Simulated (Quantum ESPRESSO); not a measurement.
# BP (F-43m): what a setting does to the phonons, part 4 of 8

Which settings are enough for the phonons of BP (F-43m)?

Quantum ESPRESSO 7.5; DFT LDA, scalar-relativistic, plane waves, PseudoDojo norm-conserving pseudopotentials.

So far. Step 18 (Zone-centre response, cutoff 95 Ry): The highest optical mode without the LO-TO term lies at 821.3 cm⁻¹, -0.0 from the run before. Step 19 (The series together: ecutwfc): The optical modes lie up to 1.5 cm⁻¹ from the reference run of the series, and 0.04 cm⁻¹ in the run next to it. These are the frequencies of ph.x before the sum rule. The relaxed cell has a = 4.487 Å (conventional setting).

### Step 21. Zone-centre response, k mesh 2×2×2

The response is a sum over the zone, so the k mesh is scanned at a fixed cell.

It starts from a fresh copy of the ground state of step 20.

ph.in reads:

```
phonons
&INPUTPH
  prefix = 'x'
  outdir = './tmp'
  fildyn = 's.dyn'
  tr2_ph = 1.0d-18
  epsil  = .true.
/
0.000000000000 0.000000000000 0.000000000000
```

Run with:

```bash
$ OMP_NUM_THREADS=1 mpirun -n 4 ph.x -nk 2 -in ph.in > ph.out
```

What it wrote:

```text
[banners, grids, parts of the stress and lines that vanish by symmetry left out]
[banner, memory and clock lines left out]
Program PHONON v.7.5

[...]
Exchange-correlation= PW
                           (   1   4   0   0   0   0   0)
[...]
kinetic-energy cut-off    =      76.0000  Ry
     charge density cut-off    =     304.0000  Ry
     convergence threshold     =      1.0E-18
[...]
Exchange-correlation= PW
                           (   1   4   0   0   0   0   0)
[...]
q = (   0.0000000   0.0000000   0.0000000 )
     25 Sym.Ops. (with q -> -q+G )
     G cutoff =  553.5892  (   6820 G-vectors)     FFT grid: ( 36, 36, 36)
     number of k points=     3
[...]
Mode symmetry, T_d (-43m)  point group:
[...]
Dielectric constant
[...]
End of electric fields calculation
          Dielectric constant in cartesian axis
          (      32.328614115       0.000000000       0.000000000 )
[...]
Ey  (        0.00000       -4.72858       -0.00000 )
      Ez  (        0.00000       -0.00000       -4.72858 )
           atom    2  P     Mean Z*:       -3.34927
      Ex  (       -3.34927        0.00000        0.00000 )
      Ey  (        0.00000       -3.34927       -0.00000 )
      Ez  (       -0.00000       -0.00000       -3.34927 )
          Effective charges Sum: Mean:       -8.07785
[...]
Effective charges (d Force / dE) in cartesian axis with asr applied:
           atom    1  B     Mean Z*:       -0.68966
[...]
atom    2  P     Mean Z*:        0.68966
[...]
q = (    0.000000000   0.000000000   0.000000000 )
[...]
freq (    1) =       0.019639 [THz] =       0.655073 [cm-1]
     freq (    2) =       0.019639 [THz] =       0.655073 [cm-1]
     freq (    3) =       0.019639 [THz] =       0.655073 [cm-1]
     freq (    4) =      28.978526 [THz] =     966.619571 [cm-1]
     freq (    5) =      28.978526 [THz] =     966.619571 [cm-1]
     freq (    6) =      28.978526 [THz] =     966.619571 [cm-1]
[...]
Mode symmetry, T_d (-43m)  point group:
     freq (   1-   3) =          0.7  [cm-1]   --> T_2  G_15 P_4   I+R
     freq (   4-   6) =        966.6  [cm-1]   --> T_2  G_15 P_4   I+R
```

Elapsed: 10 s, on 4 MPI ranks of Arm Neoverse N1, shared host; 40 s of CPU time.

### Step 22. Self-consistent run for the response, k mesh 3×3×3

scf.in reads:

```
&CONTROL
  calculation = 'scf'
  prefix      = 'x'
  outdir      = './tmp'
  pseudo_dir  = './pseudo'
  tprnfor     = .true.
  tstress     = .true.
/
&SYSTEM
  ibrav       = 2
  celldm(1)   = 8.47884898
  nat         = 2
  ntyp        = 2
  ecutwfc     = 76.0
  occupations = 'fixed'
  nbnd        = 6
/
&ELECTRONS
  conv_thr         = 1.0d-12
  mixing_beta      = 0.7
  electron_maxstep = 100
/
ATOMIC_SPECIES
 B      10.8100  B.upf
 P      30.9738  P.upf
ATOMIC_POSITIONS crystal
 B      0.000000000   0.000000000   0.000000000
 P      0.250000000   0.250000000   0.250000000
K_POINTS automatic
 3 3 3 0 0 0
```

Run with:

```bash
$ OMP_NUM_THREADS=1 mpirun -n 4 pw.x -nk 4 -in scf.in > scf.out
```

What it wrote:

```text
[banners, grids, parts of the stress and lines that vanish by symmetry left out]
[banner, memory and clock lines left out]
Program PWSCF v.7.5

[...]
kinetic-energy cutoff     =      76.0000  Ry
     charge density cutoff     =     304.0000  Ry
     scf convergence threshold =      1.0E-12
[...]
Exchange-correlation= SLA  PW   NOGX NOGC
                           (   1   4   0   0   0   0   0)
[...]
24 Sym. Ops. (no inversion) found
[...]
number of k points=     4
[...]
End of self-consistent calculation
[...]
highest occupied, lowest unoccupied level (ev):     9.5978   10.8440
!    total energy              =     -19.84475363 Ry
[...]
convergence has been achieved in  12 iterations
[...]
atom    1 type  1   force =     0.00000000    0.00000000    0.00000000
     atom    2 type  2   force =    -0.00000000   -0.00000000    0.00000000
     Total force =     0.000000     Total SCF correction =     0.000000
[...]
total   stress  (Ry/bohr**3)                   (kbar)     P=       36.17
[...]
XML data file, charge density, pseudopotentials, collected wavefunctions
```

It took 1.8 s on 4 MPI ranks; 6.9 s of CPU time.

### Step 23. Zone-centre response, k mesh 3×3×3

It starts from a fresh copy of the ground state of step 22.

ph.in is that of step 21.

Run with:

```bash
$ OMP_NUM_THREADS=1 mpirun -n 4 ph.x -nk 4 -in ph.in > ph.out
```

What it wrote:

```text
[banners, grids, parts of the stress and lines that vanish by symmetry left out]
[banner, memory and clock lines left out]
Program PHONON v.7.5

[...]
Exchange-correlation= PW
                           (   1   4   0   0   0   0   0)
[...]
kinetic-energy cut-off    =      76.0000  Ry
     charge density cut-off    =     304.0000  Ry
     convergence threshold     =      1.0E-18
[...]
Exchange-correlation= PW
                           (   1   4   0   0   0   0   0)
[...]
q = (   0.0000000   0.0000000   0.0000000 )
     25 Sym.Ops. (with q -> -q+G )
     G cutoff =  553.5892  (  13635 G-vectors)     FFT grid: ( 36, 36, 36)
     number of k points=     4
[...]
Mode symmetry, T_d (-43m)  point group:
[...]
Dielectric constant
[...]
End of electric fields calculation
          Dielectric constant in cartesian axis
          (      18.405846050       0.000000000      -0.000000000 )
[...]
Ey  (        0.00000       -2.23101        0.00000 )
      Ez  (        0.00000        0.00000       -2.23101 )
           atom    2  P     Mean Z*:       -1.07615
      Ex  (       -1.07615       -0.00000       -0.00000 )
      Ey  (       -0.00000       -1.07615       -0.00000 )
      Ez  (       -0.00000       -0.00000       -1.07615 )
          Effective charges Sum: Mean:       -3.30715
[...]
Effective charges (d Force / dE) in cartesian axis with asr applied:
           atom    1  B     Mean Z*:       -0.57743
[...]
atom    2  P     Mean Z*:        0.57743
[...]
q = (    0.000000000   0.000000000   0.000000000 )
[...]
freq (    1) =       0.009522 [THz] =       0.317635 [cm-1]
     freq (    2) =       0.009522 [THz] =       0.317635 [cm-1]
     freq (    3) =       0.009522 [THz] =       0.317635 [cm-1]
     freq (    4) =      25.963981 [THz] =     866.065189 [cm-1]
     freq (    5) =      25.963981 [THz] =     866.065189 [cm-1]
     freq (    6) =      25.963981 [THz] =     866.065189 [cm-1]
[...]
Mode symmetry, T_d (-43m)  point group:
     freq (   1-   3) =          0.3  [cm-1]   --> T_2  G_15 P_4   I+R
     freq (   4-   6) =        866.1  [cm-1]   --> T_2  G_15 P_4   I+R
```

The job ended after 9.6 s (4 MPI ranks; 38 s of CPU time).

### Step 24. Self-consistent run for the response, k mesh 4×4×4

Edit scf.in of step 22 so:

```diff
@@ -29,2 +29,2 @@
 K_POINTS automatic
- 3 3 3 0 0 0
+ 4 4 4 0 0 0
```

Run with:

```bash
$ OMP_NUM_THREADS=1 mpirun -n 4 pw.x -nk 4 -in scf.in > scf.out
```

What it wrote:

```text
[banners, grids, parts of the stress and lines that vanish by symmetry left out]
[banner, memory and clock lines left out]
Program PWSCF v.7.5

[...]
kinetic-energy cutoff     =      76.0000  Ry
     charge density cutoff     =     304.0000  Ry
     scf convergence threshold =      1.0E-12
[...]
Exchange-correlation= SLA  PW   NOGX NOGC
                           (   1   4   0   0   0   0   0)
[...]
24 Sym. Ops. (no inversion) found
[...]
number of k points=     8
[...]
End of self-consistent calculation
[...]
highest occupied, lowest unoccupied level (ev):     9.5275   10.7561
!    total energy              =     -19.87904687 Ry
[...]
convergence has been achieved in  11 iterations
[...]
atom    1 type  1   force =     0.00000000    0.00000000   -0.00000000
     atom    2 type  2   force =     0.00000000    0.00000000    0.00000000
     Total force =     0.000000     Total SCF correction =     0.000000
[...]
total   stress  (Ry/bohr**3)                   (kbar)     P=       11.01
[...]
XML data file, charge density, pseudopotentials, collected wavefunctions
```

It took 2.2 s on 4 MPI ranks; 8.5 s of CPU time.

### Step 25. Linear response at Γ, k mesh 4×4×4

It starts from a fresh copy of the ground state of step 24.

ph.in is that of step 23.

Run with:

```bash
$ OMP_NUM_THREADS=1 mpirun -n 4 ph.x -nk 4 -in ph.in > ph.out
```

What it wrote:

```text
[banners, grids, parts of the stress and lines that vanish by symmetry left out]
[banner, memory and clock lines left out]
Program PHONON v.7.5

[...]
Exchange-correlation= PW
                           (   1   4   0   0   0   0   0)
[...]
kinetic-energy cut-off    =      76.0000  Ry
     charge density cut-off    =     304.0000  Ry
     convergence threshold     =      1.0E-18
[...]
Exchange-correlation= PW
                           (   1   4   0   0   0   0   0)
[...]
q = (   0.0000000   0.0000000   0.0000000 )
     25 Sym.Ops. (with q -> -q+G )
     G cutoff =  553.5892  (  13635 G-vectors)     FFT grid: ( 36, 36, 36)
     number of k points=     8
[...]
Mode symmetry, T_d (-43m)  point group:
[...]
Dielectric constant
[...]
End of electric fields calculation
          Dielectric constant in cartesian axis
          (      13.673582234       0.000000000       0.000000000 )
[...]
Ey  (        0.00000       -1.34690        0.00000 )
      Ez  (        0.00000        0.00000       -1.34690 )
           atom    2  P     Mean Z*:       -0.15732
      Ex  (       -0.15732       -0.00000       -0.00000 )
      Ey  (       -0.00000       -0.15732        0.00000 )
      Ez  (       -0.00000        0.00000       -0.15732 )
          Effective charges Sum: Mean:       -1.50422
[...]
Effective charges (d Force / dE) in cartesian axis with asr applied:
           atom    1  B     Mean Z*:       -0.59479
[...]
atom    2  P     Mean Z*:        0.59479
[...]
q = (    0.000000000   0.000000000   0.000000000 )
[...]
freq (    1) =      -0.015649 [THz] =      -0.522009 [cm-1]
     freq (    2) =      -0.015649 [THz] =      -0.522009 [cm-1]
     freq (    3) =      -0.015649 [THz] =      -0.522009 [cm-1]
     freq (    4) =      25.090225 [THz] =     836.919825 [cm-1]
     freq (    5) =      25.090225 [THz] =     836.919825 [cm-1]
     freq (    6) =      25.090225 [THz] =     836.919825 [cm-1]
[...]
Mode symmetry, T_d (-43m)  point group:
     freq (   1-   3) =         -0.5  [cm-1]   --> T_2  G_15 P_4   I+R
     freq (   4-   6) =        836.9  [cm-1]   --> T_2  G_15 P_4   I+R
```

The job ended after 16 s (4 MPI ranks).

### Step 26. Self-consistent run for the response, k mesh 6×6×6

Edit scf.in of step 24 so:

```diff
@@ -29,2 +29,2 @@
 K_POINTS automatic
- 4 4 4 0 0 0
+ 6 6 6 0 0 0
```

Run with:

```bash
$ OMP_NUM_THREADS=1 mpirun -n 4 pw.x -nk 4 -in scf.in > scf.out
```

What it wrote:

```text
[banners, grids, parts of the stress and lines that vanish by symmetry left out]
[banner, memory and clock lines left out]
Program PWSCF v.7.5

[...]
kinetic-energy cutoff     =      76.0000  Ry
     charge density cutoff     =     304.0000  Ry
     scf convergence threshold =      1.0E-12
[...]
Exchange-correlation= SLA  PW   NOGX NOGC
                           (   1   4   0   0   0   0   0)
[...]
24 Sym. Ops. (no inversion) found
[...]
number of k points=    16
[...]
c_bands:  1 eigenvalues not converged
[...]
End of self-consistent calculation
[...]
highest occupied, lowest unoccupied level (ev):     9.4925   10.7463
!    total energy              =     -19.89076459 Ry
[...]
convergence has been achieved in  11 iterations
[...]
atom    1 type  1   force =     0.00000000    0.00000000   -0.00000000
     atom    2 type  2   force =    -0.00000000   -0.00000000    0.00000000
     Total force =     0.000000     Total SCF correction =     0.000000
[...]
total   stress  (Ry/bohr**3)                   (kbar)     P=        1.23
[...]
XML data file, charge density, pseudopotentials, collected wavefunctions
```

Elapsed: 3.2 s, on 4 MPI ranks; 12 s of CPU time.

### Step 27. Zone-centre response, k mesh 6×6×6

It starts from a fresh copy of the ground state of step 26.

ph.in is that of step 25.

Run with:

```bash
$ OMP_NUM_THREADS=1 mpirun -n 4 ph.x -nk 4 -in ph.in > ph.out
```

What it wrote:

```text
[banners, grids, parts of the stress and lines that vanish by symmetry left out]
[banner, memory and clock lines left out]
Program PHONON v.7.5

[...]
Exchange-correlation= PW
                           (   1   4   0   0   0   0   0)
[...]
kinetic-energy cut-off    =      76.0000  Ry
     charge density cut-off    =     304.0000  Ry
     convergence threshold     =      1.0E-18
[...]
Exchange-correlation= PW
                           (   1   4   0   0   0   0   0)
[...]
q = (   0.0000000   0.0000000   0.0000000 )
     25 Sym.Ops. (with q -> -q+G )
     G cutoff =  553.5892  (  13635 G-vectors)     FFT grid: ( 36, 36, 36)
     number of k points=    16
[...]
Mode symmetry, T_d (-43m)  point group:
[...]
Dielectric constant
[...]
End of electric fields calculation
          Dielectric constant in cartesian axis
          (      10.344457264       0.000000000      -0.000000000 )
[...]
Ey  (       -0.00000       -0.79553       -0.00000 )
      Ez  (       -0.00000       -0.00000       -0.79553 )
           atom    2  P     Mean Z*:        0.46655
      Ex  (        0.46655       -0.00000       -0.00000 )
      Ey  (       -0.00000        0.46655        0.00000 )
      Ez  (       -0.00000        0.00000        0.46655 )
          Effective charges Sum: Mean:       -0.32898
[...]
Effective charges (d Force / dE) in cartesian axis with asr applied:
           atom    1  B     Mean Z*:       -0.63104
[...]
atom    2  P     Mean Z*:        0.63104
[...]
q = (    0.000000000   0.000000000   0.000000000 )
[...]
freq (    1) =      -0.017936 [THz] =      -0.598266 [cm-1]
     freq (    2) =      -0.017936 [THz] =      -0.598266 [cm-1]
     freq (    3) =      -0.017936 [THz] =      -0.598266 [cm-1]
     freq (    4) =      24.686819 [THz] =     823.463631 [cm-1]
     freq (    5) =      24.686819 [THz] =     823.463631 [cm-1]
     freq (    6) =      24.686819 [THz] =     823.463631 [cm-1]
[...]
Mode symmetry, T_d (-43m)  point group:
     freq (   1-   3) =         -0.6  [cm-1]   --> T_2  G_15 P_4   I+R
     freq (   4-   6) =        823.5  [cm-1]   --> T_2  G_15 P_4   I+R
```

Wall time 27 s (4 MPI ranks).

### Step 28. Self-consistent run for the response, k mesh 8×8×8

Edit scf.in of step 26 so:

```diff
@@ -29,2 +29,2 @@
 K_POINTS automatic
- 6 6 6 0 0 0
+ 8 8 8 0 0 0
```

Run with:

```bash
$ OMP_NUM_THREADS=1 mpirun -n 4 pw.x -nk 4 -in scf.in > scf.out
```

What it wrote:

```text
[banners, grids, parts of the stress and lines that vanish by symmetry left out]
[banner, memory and clock lines left out]
Program PWSCF v.7.5

[...]
kinetic-energy cutoff     =      76.0000  Ry
     charge density cutoff     =     304.0000  Ry
     scf convergence threshold =      1.0E-12
[...]
Exchange-correlation= SLA  PW   NOGX NOGC
                           (   1   4   0   0   0   0   0)
[...]
24 Sym. Ops. (no inversion) found
[...]
number of k points=    29
[...]
End of self-consistent calculation
[...]
highest occupied, lowest unoccupied level (ev):     9.4871   10.6830
!    total energy              =     -19.89193112 Ry
[...]
convergence has been achieved in  10 iterations
[...]
atom    1 type  1   force =    -0.00000000    0.00000000   -0.00000000
     atom    2 type  2   force =     0.00000000    0.00000000   -0.00000000
     Total force =     0.000000     Total SCF correction =     0.000000
[...]
total   stress  (Ry/bohr**3)                   (kbar)     P=        0.06
[...]
XML data file, charge density, pseudopotentials, collected wavefunctions
```

Elapsed: 4.6 s, on 4 MPI ranks.

### Step 29. Zone-centre response, k mesh 8×8×8

It starts from a fresh copy of the ground state of step 28.

ph.in is that of step 27.

Run with:

```bash
$ OMP_NUM_THREADS=1 mpirun -n 4 ph.x -nk 4 -in ph.in > ph.out
```

What it wrote:

```text
[banners, grids, parts of the stress and lines that vanish by symmetry left out]
[banner, memory and clock lines left out]
Program PHONON v.7.5

[...]
Exchange-correlation= PW
                           (   1   4   0   0   0   0   0)
[...]
kinetic-energy cut-off    =      76.0000  Ry
     charge density cut-off    =     304.0000  Ry
     convergence threshold     =      1.0E-18
[...]
Exchange-correlation= PW
                           (   1   4   0   0   0   0   0)
[...]
q = (   0.0000000   0.0000000   0.0000000 )
     25 Sym.Ops. (with q -> -q+G )
     G cutoff =  553.5892  (  13635 G-vectors)     FFT grid: ( 36, 36, 36)
     number of k points=    29
[...]
Mode symmetry, T_d (-43m)  point group:
[...]
Dielectric constant
[...]
End of electric fields calculation
          Dielectric constant in cartesian axis
          (       9.460519074       0.000000000       0.000000000 )
[...]
Ey  (       -0.00000       -0.67773        0.00000 )
      Ez  (        0.00000        0.00000       -0.67773 )
           atom    2  P     Mean Z*:        0.60461
      Ex  (        0.60461        0.00000        0.00000 )
      Ey  (        0.00000        0.60461       -0.00000 )
      Ez  (        0.00000       -0.00000        0.60461 )
          Effective charges Sum: Mean:       -0.07312
[...]
Effective charges (d Force / dE) in cartesian axis with asr applied:
           atom    1  B     Mean Z*:       -0.64117
[...]
atom    2  P     Mean Z*:        0.64117
[...]
q = (    0.000000000   0.000000000   0.000000000 )
[...]
freq (    1) =      -0.012424 [THz] =      -0.414404 [cm-1]
     freq (    2) =      -0.012424 [THz] =      -0.414404 [cm-1]
     freq (    3) =      -0.012424 [THz] =      -0.414404 [cm-1]
     freq (    4) =      24.632417 [THz] =     821.648975 [cm-1]
     freq (    5) =      24.632417 [THz] =     821.648975 [cm-1]
     freq (    6) =      24.632417 [THz] =     821.648975 [cm-1]
[...]
Mode symmetry, T_d (-43m)  point group:
     freq (   1-   3) =         -0.4  [cm-1]   --> T_2  G_15 P_4   I+R
     freq (   4-   6) =        821.6  [cm-1]   --> T_2  G_15 P_4   I+R
```

Wall time 51 s (4 MPI ranks); 3.4 min of CPU time.

### Step 30. Linear response at Γ, k mesh 12×12×12

It starts from a fresh copy of the ground state of step 4.

ph.in is that of step 29.

What it wrote:

```text
[banners, grids, parts of the stress and lines that vanish by symmetry left out]
[banner, memory and clock lines left out]
Program PHONON v.7.5

[...]
Exchange-correlation= PW
                           (   1   4   0   0   0   0   0)
[...]
kinetic-energy cut-off    =      76.0000  Ry
     charge density cut-off    =     304.0000  Ry
     convergence threshold     =      1.0E-18
[...]
Exchange-correlation= PW
                           (   1   4   0   0   0   0   0)
[...]
q = (   0.0000000   0.0000000   0.0000000 )
     25 Sym.Ops. (with q -> -q+G )
     G cutoff =  553.5892  (  13635 G-vectors)     FFT grid: ( 36, 36, 36)
     number of k points=    72
[...]
Mode symmetry, T_d (-43m)  point group:
[...]
Dielectric constant
[...]
End of electric fields calculation
          Dielectric constant in cartesian axis
          (       9.159320760       0.000000000       0.000000000 )
[...]
Ey  (        0.00000       -0.64571        0.00000 )
      Ez  (        0.00000        0.00000       -0.64571 )
           atom    2  P     Mean Z*:        0.64207
      Ex  (        0.64207        0.00000        0.00000 )
      Ey  (        0.00000        0.64207        0.00000 )
      Ez  (        0.00000        0.00000        0.64207 )
          Effective charges Sum: Mean:       -0.00364
[...]
Effective charges (d Force / dE) in cartesian axis with asr applied:
           atom    1  B     Mean Z*:       -0.64389
[...]
atom    2  P     Mean Z*:        0.64389
[...]
q = (    0.000000000   0.000000000   0.000000000 )
[...]
freq (    1) =      -0.015733 [THz] =      -0.524809 [cm-1]
     freq (    2) =      -0.015733 [THz] =      -0.524809 [cm-1]
     freq (    3) =      -0.015733 [THz] =      -0.524809 [cm-1]
     freq (    4) =      24.623570 [THz] =     821.353891 [cm-1]
     freq (    5) =      24.623570 [THz] =     821.353891 [cm-1]
     freq (    6) =      24.623570 [THz] =     821.353891 [cm-1]
[...]
Mode symmetry, T_d (-43m)  point group:
     freq (   1-   3) =         -0.5  [cm-1]   --> T_2  G_15 P_4   I+R
     freq (   4-   6) =        821.4  [cm-1]   --> T_2  G_15 P_4   I+R
```

Wall time 1.8 min (4 MPI ranks); 7.1 min of CPU time.

The highest optical mode without the LO-TO term lies at 821.4 cm⁻¹, -0.3 from the run before.

(Continued in part 5 of 8.)

[Host names and launcher messages were left out of these logs when they were recorded.]

[Logs are printed without paths, hosts, clocks, repeated set-up lines and the standing remarks that a program may print on its own settings, such as how far it seeks lower states.]

[Hosts, paths, dates, database ids (printed as entryN), source tags and the programs' standing remarks are cut or masked in the printed files.]
